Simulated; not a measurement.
# AlN (F-43m): ε0 against volume, fitted and tested on a withheld row

System: AlN (F-43m), 1 N and 1 Al in the cell. From the study “AlN (F-43m): zone-centre modes under pressure”.

Method: DFT PBE, scalar-relativistic, plane waves, PAW; PAW set soft_1. Settings shared by all rows: cutoff 420 eV. Only the zone centre was solved, so an instability at another wavevector cannot show here.

Each row is one cell with its response, relaxed at fixed volume as far as symmetry leaves anything free; energies are extrapolated to zero smearing, and E0 is that at rest; shape and atoms are relaxed in each cell where symmetry leaves them free.

Results; the value marked ? is withheld:

```
volume (Å³/atom)     ε0
          9.5997  7.736
           9.813  7.903
          10.026  8.078
           10.24  8.260
          10.453  8.450
           10.56  8.548
          10.666  8.648
           10.88  8.854
          11.093      ?
          11.306  9.293
```

Fit the rows given and predict the ε0 at volume = 11.093 Å³/atom.

**Law.** No simple law fixes how ε0 follows the volume; over a few percent its logarithm is smooth, so a cubic in u = ln(V/10.56) is fitted. In symbols, ln ε0 = c0 + c1 u + c2 u² + c3 u³.

**Fit.** Least squares on 9 rows gives c0 = 2.14571, c1 = 1.1472, c2 = 1.09682 and c3 = 0.49468.

```
volume (Å³/atom)   ln ε0  computed     fit  computed − fit
          9.5997  2.0459     7.736  7.7359          0.0001
           9.813  2.0672     7.903  7.9031         -0.0001
          10.026  2.0891     8.078  8.0774          0.0006
           10.24  2.1114     8.260  8.2601         -0.0001
          10.453  2.1342     8.450  8.4498          0.0002
           10.56  2.1457     8.548  8.5481         -0.0001
          10.666  2.1573     8.648  8.6476          0.0004
           10.88  2.1809     8.854  8.8547         -0.0007
          11.306  2.2293     9.293  9.2932         -0.0002
```

At u = 0 the slope d ln ε0 / d ln V is 1.15, so ε0 rises as the cell expands.

**Prediction.** At volume = 11.093 Å³/atom, the fit gives ln ε0 = 2.2049, so the law predicts 9.0695. The computed value is 9.069, within one unit of its last digit of the prediction. The row lies between fitted rows, so this is an interpolation.

Wall times in the study that this comes from, which may hold more runs than are used here (PBE, AlN, 2 atoms, cutoff 420 eV), all on 4 threads of Arm Neoverse V1, shared host:

| run | k-mesh | runs | wall time |
| --- | --- | --- | --- |
| cell relaxation | 10×10×10 | 1 | 2.9 s |
| cell relaxation | 12×12×12 | 1 | 1.8 s |
| DFPT phonons and Raman tensors | 12×12×12 | 1 | 34 s |
| SCF | 12×12×12 | 9 | 0.53 to 0.66 s each |
| DFPT phonons | 12×12×12 | 9 | 5.9 to 12 s each |

[Logs are printed without paths, hosts, clocks, repeated set-up lines and the standing remarks that a program may print on its own settings, such as how far it seeks lower states.]

[Hosts, paths, dates, database ids (printed as entryN), source tags and the programs' standing remarks are cut or masked in the printed files.]
